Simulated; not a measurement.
# Cost against accuracy in the optics of SnSe2, part 2 of 2

Aim: to see which settings the spectrum of SnSe2 depends on, and what each costs.

DFT, PBE, plane-wave PAW, default files, scalar-relativistic, independent-particle optical response without local fields.

So far. Step 4 (Settings drawn wide): The static polarisability stays at 5.33 Å, the least direct gap stays at 1.12 eV, the onset stays at 1.36 eV and the strongest peak stays at 4.44 eV, at about the same cost. Step 5 (Biaxial strain, x -4.0 %, y -4.0 %): The static polarisability goes from 5.33 to 5.13 Å, the least direct gap goes from 1.12 to 1.20 eV, the onset goes from 1.36 to 1.43 eV and the strongest peak goes from 4.44 to 4.55 eV, at about the same cost.

### Step 7. Sum at the mesh points, 14×14×1

How good is the plain sum over mesh points?

File input.yaml:

```yaml
crystal:
  lattice:
    - [3.865570654, 0.0, 0.0]
    - [-1.932785327, 3.3476823865, 0.0]
    - [0.0, 0.0, 18.19]
  atoms:
    - { symbol: Sn, position: [0.0, 0.0, 0.5] }
    - { symbol: Se, position: [0.3333333333, 0.6666666667, 0.4121880472] }
    - { symbol: Se, position: [0.6666666667, 0.3333333333, 0.5878119528] }
kpoints:
  mp_grid: { grid: [8, 8, 1] }
scf:
  occupations: { method: fixed }
hamiltonian:
  xc: pbe
  pseudopotentials: { kind: paw }
output:
  optics:
    e_range: [0, 20]
    de: 0.05
    sigma: 0.1
    nscf_kmesh: { grid: [14, 14, 1] }
    kdotp_interpolation: "off"
    bands: { spectra_wanted_up_to: 20 }
```

The run is started by

```console
> dft run input.yaml --threads 4 --pin off --max-ram 8192MiB --backend cpu --events-out ev --progress --plain --runs-dir out
```

Numbers of over 12 decimals in the logs are rounded to 6 here.

What it wrote:

```text
[...]
Crystal: 3 atoms, lattice volume = 235.391 Å³
Basis set: ecut = 420 eV, 4621 PW (Γ)
Bands: 28, of which v1, the nominal top of the filled ones, is band 23 counted from 1 (22 counted from 0)
[...]
k-points: 10 of 64
[...]
SCF 1 converged in 9 iterations: F = -16963.384278 eV  dr2 = 7.44e-12
[...]
SCF converged after 9 iterations
Free energy (F): -16963.384278 eV
[...]
Fermi energy:    -1.433502 eV
[...]
(head of the table of spectra)
# eps_inf(xx yy zz) = 4.690473 4.690473 3.406330
# eps_inf_bands = all
# eps_inf_summed_bands(xx yy zz) = 4.669576 4.669576 3.385364
# eps_inf_completed(xx yy zz) = 4.690473 4.690473 3.406330
# k_sum = mesh_points (output.optics.kdotp_interpolation: off)
# eps_inf_relative_error = 0.0037
# f_sum_n_eff(xx yy zz) = 21.041265 21.041265 20.987421 of n_electrons = 46.000000
# f_sum_n_eff_momentum_only(xx yy zz) = 17.110768 17.110768 17.021613
# n_bands = 96
# n_bands_set_by = photon_energy
# valid_up_to_ev = 26.398602
# evaluated_top_ev = 76.350000
# all_electron_strengths = true
# band_completion = completed
# lanczos_steps = 5
# wanted_up_to_ev = 20.000000
```

The job ended after 12 s (4 threads of Arm Neoverse V2, shared host; peak memory 0.75 GiB; 46 s of CPU time).

Read-outs, printed or worked out from the files:

```
static polarisability along x : 5.342 Å
least direct gap on the mesh  : 1.100 eV
bands summed                  : 96
spectra valid up to           : 26.40 eV
electrons in the f-sum        : 21.04
```

The sum runs over mesh points 0.13 Å⁻¹ apart with no interpolation, so peaks are partly noise of the mesh and static values carry its error.

The absorbance of the free sheet has structure finer than the step of the table below, so its rows give means over 1 eV, whole bins alone (the curve runs from 0 to 20 eV). Peaks (eV: height): base run 3.3: 21.6, 4.5: 24.2, 5.7: 17.1, 6.0: 17.2, 8.4: 13.1; sum at the mesh points, 14×14×1 3.4: 25.7, 4.0: 16.4, 4.3: 24.2, 4.8: 23.5, 5.7: 19.5, 6.0: 17.1, 8.2: 14.5.

The runs together. Absorbance of the free sheet against photon energy; means over each step:

| photon energy (eV) | base run (%) | sum at the mesh points, 14×14×1 (%) |
| --- | --- | --- |
| 1 | 0.168 | 0.204 |
| 2 | 3.25 | 3.33 |
| 3 | 12.1 | 12.3 |
| 4 | 14.5 | 14.0 |
| 5 | 14.9 | 14.4 |
| 6 | 14.4 | 14.5 |
| 7 | 5.91 | 6.07 |
| 8 | 8.77 | 8.76 |
| 9 | 8.66 | 8.62 |
| 10 | 4.84 | 4.77 |
| 11 | 5.54 | 5.65 |
| 12 | 4.28 | 4.31 |
| 13 | 3.81 | 3.71 |
| 14 | 2.91 | 2.91 |
| 15 | 2.52 | 2.57 |
| 16 | 1.65 | 1.64 |
| 17 | 1.88 | 1.84 |
| 18 | 1.47 | 1.47 |
| 19 | 1.25 | 1.24 |

The static polarisability goes from 5.33 to 5.34 Å and the least direct gap goes from 1.12 to 1.10 eV, in 39 % of the base run's time.

### Step 8. Scissors of 0.8 eV

A scissors shift moves all empty bands up rigidly, as a cheap stand-in for the quasiparticle correction.

Edit input.yaml of step 7 so:

```diff
@@ -21,4 +21,4 @@
     sigma: 0.1
-    nscf_kmesh: { grid: [14, 14, 1] }
-    kdotp_interpolation: "off"
+    scissors: 0.8
+    nscf_kmesh: { grid: [15, 15, 1] }
     bands: { spectra_wanted_up_to: 20 }
```

What it wrote:

```text
[...]
Crystal: 3 atoms, lattice volume = 235.391 Å³
Basis set: ecut = 420 eV, 4621 PW (Γ)
Bands: 28, of which v1, the nominal top of the filled ones, is band 23 counted from 1 (22 counted from 0)
[...]
k-points: 10 of 64
[...]
SCF 1 converged in 9 iterations: F = -16963.384278 eV  dr2 = 7.44e-12
[...]
SCF converged after 9 iterations
Free energy (F): -16963.384278 eV
[...]
Fermi energy:    -1.433502 eV
[...]
(head of the table of spectra)
# eps_inf(xx yy zz) = 4.022547 4.022547 3.082278
# eps_inf_bands = all
# eps_inf_summed_bands(xx yy zz) = 4.000707 4.000707 3.060340
# eps_inf_completed(xx yy zz) = 4.022547 4.022547 3.082278
# k_sum = mesh_cells
# eps2_relative_error = 0.0005
# eps_inf_relative_error = 0.0039
# f_sum_n_eff(xx yy zz) = 20.606651 20.606651 20.530239 of n_electrons = 46.000000
# f_sum_n_eff_momentum_only(xx yy zz) = 16.983041 16.983041 16.913124
# n_bands = 92
# n_bands_set_by = photon_energy
# valid_up_to_ev = 26.300561
# evaluated_top_ev = 76.350000
# all_electron_strengths = true
# band_completion = completed
# lanczos_steps = 5
# wanted_up_to_ev = 20.000000
# change_inside_cells = 0.0004 (estimated)
```

Run time: 28 s. Hardware: 4 threads; peak memory 1.4 GiB.

Numbers from this step:

| Item | Value |
| --- | --- |
| static polarisability along x | 4.375 Å |
| onset (0.5 % absorbance, or the direct gap if higher) | 2.034 eV |
| strongest absorbance peak | 5.243 eV |
| peak absorbance | 27.16 % |
| least direct gap on the mesh | 1.916 eV |
| bands summed | 92 |
| spectra valid up to | 26.30 eV |
| program's estimate of the k-sum error in Im epsilon | 0.05 % |
| electrons in the f-sum | 20.61 |

The absorbance of the free sheet has structure finer than the step of the table below, so its rows give means over 0.5 eV, whole bins alone (the curve runs from 0 to 20 eV). Peaks (eV: height): base run 3.30: 21.6, 4.45: 24.2, 5.65: 17.1, 6.05: 17.2, 8.40: 13.1; scissors of 0.8 eV 4.10: 25.3, 5.25: 27.1, 6.45: 19.0, 6.85: 19.0, 9.20: 14.2.

The runs together. The absorbance of the free sheet by photon energy; means over each step:

| photon energy (eV) | base run (%) | scissors of 0.8 eV (%) |
| --- | --- | --- |
| 0.5 | 0 | 0 |
| 1.0 | 0.0661 | 0 |
| 1.5 | 0.889 | 1.2e-4 |
| 2.0 | 3.29 | 0.421 |
| 2.5 | 5.35 | 2.21 |
| 3.0 | 12.6 | 6.05 |
| 3.5 | 14.4 | 8.06 |
| 4.0 | 13.0 | 20.2 |
| 4.5 | 19.7 | 14.3 |
| 5.0 | 14.6 | 18.1 |
| 5.5 | 13.6 | 20.2 |
| 6.0 | 14.8 | 14.9 |
| 6.5 | 9.50 | 16.3 |
| 7.0 | 5.85 | 16.0 |
| 7.5 | 4.93 | 7.27 |
| 8.0 | 8.83 | 6.27 |
| 8.5 | 12.0 | 5.72 |
| 9.0 | 8.14 | 12.5 |
| 9.5 | 6.57 | 11.1 |
| 10.0 | 4.72 | 8.23 |
| 10.5 | 4.36 | 6.08 |
| 11.0 | 5.91 | 4.62 |
| 11.5 | 5.06 | 5.52 |
| 12.0 | 4.21 | 6.16 |
| 12.5 | 4.05 | 4.74 |
| 13.0 | 3.62 | 4.51 |
| 13.5 | 3.71 | 4.04 |
| 14.0 | 2.91 | 4.05 |
| 14.5 | 2.61 | 3.40 |
| 15.0 | 2.62 | 2.88 |
| 15.5 | 2.00 | 2.80 |
| 16.0 | 1.60 | 2.58 |
| 16.5 | 1.64 | 1.87 |
| 17.0 | 2.09 | 1.62 |
| 17.5 | 1.57 | 1.93 |
| 18.0 | 1.52 | 2.01 |
| 18.5 | 1.30 | 1.57 |
| 19.0 | 1.16 | 1.51 |
| 19.5 | 1.42 | 1.26 |

The static polarisability goes from 5.33 to 4.38 Å, the least direct gap goes from 1.12 to 1.92 eV, the onset goes from 1.36 to 2.03 eV and the strongest peak goes from 4.44 to 5.24 eV, at about the same cost.

### Step 9. Cost and result

Missteps, static runs and runs along another axis are left out of this table.

Times are for 4 threads of Arm Neoverse V2, shared host. The runs compared:

| no. | run | least direct gap on the mesh (eV) | static polarisability along x (Å) | time | memory (GiB) |
| --- | --- | --- | --- | --- | --- |
| 1 | spectrum | 1.116 | 5.327 | 31 s | 1.4 |
| 2 | settings drawn wide | 1.116 | 5.327 | 30 s | 1.4 |
| 3 | biaxial strain, x -4.0 %, y -4.0 % | 1.201 | 5.128 | 27 s | 1.3 |
| 4 | sum at the mesh points, 14×14×1 (k not converged) | 1.100 | 5.342 | 12 s | 0.75 |
| 5 | scissors of 0.8 eV | 1.916 | 4.375 | 28 s | 1.4 |

### Step 10. Results

```
static polarisability along x                         : 5.33 Å
onset (0.5 % absorbance, or the direct gap if higher) : 1.36 eV
strongest absorbance peak                             : 4.44 eV
peak absorbance                                       : 24.2 %
```

The static polarisability, missteps apart, moves most in “scissors of 0.8 eV” (-18 %) and “biaxial strain, x -4.0 %, y -4.0 %” (-4 %). It changes by under 1 % in “sum at the mesh points, 14×14×1” and “settings drawn wide”. In the base run the highest peak of the absorbance is 24.2 % of normally incident light, at 4.44 eV (E ∥ x, up to 20 eV). Across the runs of step 9 the least direct gap on the mesh runs from 1.10 eV (sum at the mesh points, 14×14×1 (k not converged)) to 1.92 eV (scissors of 0.8 eV), while the wall time spans a factor of 2.6. Excitons and phonon-assisted transitions are missing, and so are local fields; PBE gaps are as a rule too small, which pulls the onset down and the polarisability up. In the base run ε includes the program's bounded estimate of what the bands above those summed add. Spin-orbit coupling is left out although heavy atoms are present. In the base run the cell is 18.2 Å high, and the in-plane polarisability is (ε − 1) times that height over 4π; a run in another cell uses its own height.

[Logs are printed without paths, hosts, clocks, repeated set-up lines and the standing remarks that a program may print on its own settings, such as how far it seeks lower states.]

[Hosts, paths, dates, database ids (printed as entryN), source tags and the programs' standing remarks are cut or masked in the printed files.]
